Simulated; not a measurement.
# The self-interstitial Br_i (6-fold void) in SrBr2 (Pnma) at charge +1, part 2 of 2

Wanted: the geometry of Br_i (6-fold void) at charge +1 in SrBr2 (Pnma), and the states that it brings. We take a cell of 72 host atoms with 1 Br put in.

Plane-wave PAW DFT, PBEsol; relaxation and single points of a defect supercell at fixed charge in a uniform background.

So far: The starting structure; Geometry, PBEsol.

## (2) Geometry, PBEsol (continued)

Level of this step: plane-wave PAW DFT, PBEsol; relaxation of all atoms of a defect supercell at fixed charge in a uniform background; PAW set soft_1.

Step by step:

```tsv
step	energy less that of the first step (eV)	largest force component (eV/Å)
1	0.0000	1.0030
2	-0.7361	0.1660
3	-0.7900	0.0868
4	-0.8080	0.1244
5	-0.8089	0.1163
6	-0.8344	0.0815
7	-0.8744	0.1974
8	-0.8971	0.0893
9	-0.8890	0.1322
10	-0.9114	0.0249
11	-0.9125	0.0294
12	-0.9125	0.0229
13	-0.9134	0.0060
```

Relaxation steps 9, 12 were tried and not accepted.

The atoms that moved most (Å, from the sites as typed, ahead of the random displacement, the mean shift of all atoms taken out):

```tsv
atom	dx	dy	dz	length
Br73	0.449	-0.069	0.524	0.694
Br59	-0.023	0.265	0.155	0.308
Br34	0.022	-0.178	-0.151	0.235
Sr51	0.056	-0.014	-0.173	0.182
Sr28	0.006	-0.049	-0.174	0.181
Sr13	-0.040	0.119	0.117	0.172
Sr61	0.078	0.109	0.086	0.159
Sr25	-0.029	-0.113	-0.107	0.158
```

The largest force component ends at 0.0060 eV/Å, within the tolerance of 0.02 eV/Å. The energy fell by 0.91 eV, counted from the randomly displaced start.

Neighbours of Br73 at the end:

```tsv
atom	distance (Å)
Br35	2.920
Br55	3.031
Br58	3.112
Br57	3.133
Sr28	3.215
Br59	3.271
Sr52	3.355
Br34	3.375
```

Among the atoms that came to bonding distance: Br35–Br73 2.92 Å (from 3.32).

## (3) Levels and charges at this geometry

Defect states can disperse in a cell of this size, so the energy is taken again at a 2×2×2 shifted mesh, on the relaxed structure. This run also reports how far each state near the gap is spread, and the spin density at the nuclei.

The sampling is now a 2×2×2 shifted mesh.

Contents of qp1_M2.point/input.yaml:

```yaml
crystal:
  checkpoint: "../qp1_M2.relax.run"
  host: checkpoint
total_charge: 1
basis:
  ecutwfc: 420
  xc_grid: 2
hamiltonian:
  xc: pbesol
  pseudopotentials: { kind: paw, paw: { folder: soft_1 }, xc_functional: pbe }
kpoints:
  mp_grid: { grid: [2, 2, 2], shift: [0.5, 0.5, 0.5] }
magnetization:
  spin_polarized: true
  initial_magnetization: 2
  spin_locking: { lock_magnetization: hard }
scf:
  occupations: { method: fermi_dirac, width: 0.01 }
  max_iter: 80
output:
  forces: true
  eigenvalues: true
  charged_corrections:
    epsilon: [3.26, 3.26, 3.29]
    static_epsilon: [6.43, 6.55, 6.35]
    defect_position: [0.824038, 0.75, 0.29641]
  eigenstates: { localisation: true }
  populations: true
  efg: {}
checkpoint:
  read: "../qp1_M2.relax.run"
  write: "../qp1_M2.point.run"
  compress: false
  write_wavefunctions: false
  write_every: 100000
```

The run is started by

```bash
$ dft run input.yaml --threads 8 --pin off --max-ram 15073MiB --backend cpu --events-out ev --progress --plain --runs-dir out
```

Numbers of over 12 decimals in the logs are rounded to 6 here.

What it wrote:

```text
[...]
crystal.checkpoint: the structure is that of <dir>, a `relax` run, at its step 13: its result, under pbesol at a charge of 1 e; 73 atoms read, 0 with a starting moment; crystal.structure_sha256 for this input is
Sr: output.efg is read without spin–orbit coupling, which moves field gradients at and beside such atoms by some per cent and up to a factor of two; PAW files take it under magnetization.noncollinear and magnetization.spin_orbit
[...]
Crystal: 73 atoms, lattice volume = 2431.172 Å³
Basis set: ecut = 420 eV, 47533 PW (Γ), exchange–correlation on 160×192×216 points (8 copies of the dense FFT grid, shifted against one another)
Bands: 365, of which v1, the nominal top of the filled ones, is band 291 counted from 1 (290 counted from 0)
Symmetry: 1 space group operations
[...]
k-points: 4 of 8 (time reversal used)
[...]
Stability of the state it starts from, as read at its close in the collinear treatment: not read negative (Ritz values of 1 − χ₀K, real part plus size of imaginary part, from 1.0 to 1.4, by its mixing steps under no symmetry); [...]
Starting moments: Σ|m| = 2 μB on 73 of 73 sites; this step starts from the density that it was given
[...]
iter 1 solved again at ethr=1.22e-7 eV; its pass at ethr=3.10e-3 eV (dr2=7.09e-4 eV) is discarded
[...]
SCF iter   5: F=-218057.684134 eV  HF=-218057.684134 eV  |F-HF|=8.44e-10  |Δ(HF+E_count)|=   1.16e-8  Δρ=3.57e-7 (↑2.69e-7 ↓3.57e-7)  dr2=1.41e-8  dr2_m=2.31e-10  M=2.000 μB ∫|m|=2.104 μB  ethr=1.72e-11  ⟨swp⟩=13.2  Hψ=14353  notcnv=0
SCF 1 converged in 5 iterations: F = -218057.684134 eV  dr2 = 1.41e-8
[...]
SCF converged after 5 iterations
Magnetization: 2.0000 μB (292.0000 up, 290.0000 down)
Absolute magnetization: 2.0799 μB (∫|ρ↑−ρ↓|, with the PAW one-centre terms)
[...]
Per-site moments (μB) at R_I (Å): [(0.00544834, 1.248003), (2.6969293118678823e-5, 1.254993), (0.000152756, 1.248020), [... 70 left out ...]
Free energy (F): -218057.684134 eV
[...]
Internal energy: -218057.684134 eV  (E = F + TS)
E sigma→0 (E₀):  -218057.684134 eV
Fermi energy:    3.165637 (↑ 5.408774, ↓ 3.143797) eV
[...]
--- Forces (eV/Å), atoms counted from 1 ---
  atom   1  Sr    -0.00145904     0.00053250    -0.00062058
  atom   2  Sr     0.00089387    -0.00047073    -0.00178562
  [... 25 atoms left out ...]
  atom  28  Sr     0.00655532    -0.00542592     0.00298899
  [... 5 atoms left out ...]
  atom  34  Br     0.00020315     0.00216391    -0.00421768
  atom  35  Br    -0.00539247    -0.00135062    -0.00408342
  [... 13 atoms left out ...]
  atom  49  Sr     0.00144849    -0.00331474    -0.00250873
  [... 2 atoms left out ...]
  atom  52  Sr    -0.00059241     0.00711869    -0.00205392
  [... 1 atom left out ...]
  atom  54  Br     0.00434260    -0.00022256     0.00077441
  atom  55  Br    -0.00341113    -0.00230751    -0.00061716
  [... 1 atom left out ...]
  atom  57  Br     0.00627825    -0.00078107     0.00120651
  atom  58  Br     0.00005865     0.00308869    -0.00364811
  [... 14 atoms left out ...]
  atom  73  Br    -0.00153001     0.00305003     0.00152830
  max |Σ_I F_I| component: 1.94e-5 eV/Å
--- PAW observables at the nuclei: V_zz in 10²¹ V/m², potentials from the cell's mean, atoms counted from 1 ---
  [... 54 lines on atoms farther from the defect left out ...]
  atom  28  Sr V_zz =    +2.581096   η = 0.9757   by run symmetry: allowed
            electrostatic potential = -5505.691837 V   contact ρ = 413722.917408 e/Å³   contact ρ_s (e/Å³): all electrons -0.064088, valence -0.063506
  [... 10 lines on atoms farther from the defect left out ...]
  atom  34  Br V_zz =    -3.833249   η = 0.2213   by run symmetry: allowed
[...]
atom  35  Br V_zz =   +25.652176   η = 0.2049   by run symmetry: allowed
[...]
atom  49  Sr V_zz =    -1.258121   η = 0.5113   by run symmetry: allowed
[...]
atom  52  Sr V_zz =    -1.597520   η = 0.9232   by run symmetry: allowed
[...]
atom  54  Br V_zz =    +2.873034   η = 0.3645   by run symmetry: allowed
[...]
atom  55  Br V_zz =   +19.423566   η = 0.0439   by run symmetry: allowed
[...]
atom  57  Br V_zz =   +18.338413   η = 0.0649   by run symmetry: allowed
[...]
atom  58  Br V_zz =   +21.063194   η = 0.4214   by run symmetry: allowed
[...]
atom  73  Br V_zz =   -45.969624   η = 0.1163   by run symmetry: allowed
[...]
F Makov-Payne    = n/a  (the rows are of the electrons' constant alone; dft place-levels tells what screens the charge)
[...]
--- Band table (eV; the first three rows and the last of 8) ---
[...]
[... further k-points left out ...]
--- Löwdin populations: 73 sites ---
  site symbol       q [e]    m [muB]
     0     Sr      8.4049     0.0032
     1     Sr      8.4056    -0.0000
  [... 25 atoms left out ...]
    27     Sr      8.4092    -0.0012
  [... 5 atoms left out ...]
    33     Br      7.6620     0.0210
    34     Br      7.4746     0.2719
  [... 13 atoms left out ...]
    48     Sr      8.4073    -0.0007
  [... 2 atoms left out ...]
    51     Sr      8.4097    -0.0012
  [... 1 atom left out ...]
    53     Br      7.6655     0.0138
    54     Br      7.5056     0.2376
  [... 1 atom left out ...]
    56     Br      7.4903     0.2605
    57     Br      7.5365     0.1983
  [... 14 atoms left out ...]
    72     Br      7.0586     0.8042
  spilling = 0.009613 (of n_electrons = 582.000000)
```

The job ended after 10 min (8 threads of Arm Neoverse N1, shared host; peak memory 10 GiB; 73 min of CPU time).

Under PBEsol at a 2×2×2 shifted mesh the largest force component on this structure is 0.01 eV/Å.

From eigenstates.tsv, first k-point; energies on the run's zero. The participation number counts the atoms that a state is spread over, of 73; bands count from 0.

```tsv
spin	band	energy (eV)	occupation	participation	largest share on	share
down	284	2.798	1.00	25.7	Br12	0.11
down	285	2.803	1.00	29.1	Br21	0.09
down	286	2.819	1.00	21.6	Br43	0.16
down	287	2.838	1.00	21.7	Br19	0.14
down	288	2.884	1.00	31.1	Br21	0.08
down	289	2.944	1.00	11.9	Br73	0.19
down	290	3.340	0.00	5.5	Br73	0.35
down	291	3.514	0.00	4.6	Br73	0.39
down	292	7.833	0.00	70.1	Sr52	0.03
down	293	7.975	0.00	58.9	Sr50	0.04
down	294	8.020	0.00	59.1	Sr26	0.03
up	286	2.814	1.00	21.1	Br43	0.16
up	287	2.833	1.00	26.7	Br19	0.12
up	288	2.838	1.00	30.3	Br24	0.08
up	289	2.862	1.00	30.6	Br21	0.07
up	290	2.929	1.00	25.4	Br73	0.12
up	291	2.993	1.00	7.7	Br73	0.27
up	292	7.827	0.00	70.0	Sr52	0.03
up	293	7.970	0.00	58.8	Sr50	0.04
up	294	8.014	0.00	59.0	Sr26	0.03
up	295	8.074	0.00	48.4	Sr26	0.06
up	296	8.100	0.00	47.5	Sr37	0.05
```

Under PBEsol at the first k-point of a 2×2×2 shifted mesh, the highest filled state is spin up, spread over 8 of 73 atoms, and the lowest empty one, 0.35 eV above it, is spin down, spread over 5 of 73 atoms.

Valence electrons by atom (Löwdin), nearest atoms first, with the excess over far atoms of the same element, which can also hold differences between inequivalent host sites (the log counts sites from 0):

```tsv
atom	distance from the centre (Å)	electrons	excess
Br73	0.70	7.059	-0.615
Br58	2.79	7.536	-0.137
Br54	2.92	7.665	-0.008
Sr28	2.97	8.409	0.003
Sr52	3.04	8.410	0.004
Br57	3.12	7.490	-0.183
Br34	3.15	7.662	-0.011
Br35	3.40	7.475	-0.199
```

The largest moments in the atoms' spheres: Br73 0.69, Br57 0.23, Br35 0.23, Br55 0.20, Br58 0.18, Br44 0.02 μB.

Contact couplings A = (2/3) μ0 ge μB gN μN ρs / (2S h), for each element's most abundant magnetic isotope:

```tsv
atom	isotope	distance from the centre (Å)	contact spin density (e/Å³)	A (MHz)
Br35	79Br	3.40	0.858	71.4
Br55	79Br	3.47	0.764	63.7
Br58	79Br	2.79	0.640	53.3
Br53	79Br	5.42	0.0710	5.9
Br73	79Br	0.70	0.0515	4.3
Br44	79Br	6.92	0.0512	4.3
Br29	79Br	5.37	0.0387	3.2
Br48	79Br	6.82	0.0328	2.7
Br59	79Br	3.61	-0.0261	-2.2
Br57	79Br	3.12	0.0252	2.1
```

From the caveats of place-levels on the PBEsol run of this state at a 2×2×2 shifted mesh, each cut to its opening words:

- charge +1 (2 μB): it parts from the run at its places by a charge that spreads by about 2 Å along one vector (1.9 Å or more is wide), by its potential at epsilon [3.26, 3.26, [...]
- charge +1 (2 μB): flagged: stability check not made

## (4) What came out

| Item | Value |
| --- | --- |
| charge | +1 |
| total moment | 2.00 μB, locked in the input |
| energy over the lowest state of this charge, uncorrected | 0.47 eV |
| energy gained in the first finished relaxation of this state as set up | 0.91 eV, from the start as set up |
| largest displacement from the places given at the start | 0.69 Å |
| neighbours of Br73 | Br 2.92, Br 3.03, Br 3.11, Br 3.13, Sr 3.21, Br 3.27 Å |
| correction by place-levels, image charge and alignment (PBEsol) | 0.32 eV |
| highest filled state at the first k-point | spin up, spread over 8 of 73 atoms |
| lowest empty state at the first k-point | 0.35 eV above it, spin down, spread over 5 of 73 atoms |
| largest moment in an atom's sphere | 0.69 μB on Br73 |
| largest contact hyperfine coupling | 71 MHz (79Br, Br35) |

In words: At charge +1 the cell relaxes by 0.91 eV from its start (a figure that depends in part on that start) in its first finished relaxation; after the last one (PBEsol) atoms stand up to 0.69 Å from the places given at the start; at the first k-point the highest filled state is spread over 8 of 73 atoms and the lowest empty one lies 0.35 eV above it. place-levels (PBEsol) holds charge +1 at 0 μB (lowest) and 2 μB (0.46 eV over the lowest), and puts (+1/0) at 0.49 eV above the valence top, with a gap of 4.42 eV. Another run of this charge, with another spin or start, lies 0.47 eV lower under PBEsol at a 2×2×2 shifted mesh, so this is not the ground state. The energy fell by 0.913 eV from the randomly displaced start; against the sites as typed, Br73 ends farthest off, by 0.69 Å, once the mean shift is taken out. Br73 ends 0.70 Å from where it was put, so the defect's name tells the start alone. Limits: PBEsol makes the gap too small and tends to spread out bound carriers.

[Logs are printed without paths, hosts, clocks, repeated set-up lines and the standing remarks that a program may print on its own settings, such as how far it seeks lower states.]

[Hosts, paths, dates, database ids (printed as entryN), source tags and the programs' standing remarks are cut or masked in the printed files.]

[A defect's name tells the site on which it was built; relaxed atoms can leave that site.]

[For some hosts the program warned that the k-mesh of the response run may be too coarse for force constants and the static dielectric constant; such warnings are not shown here.]
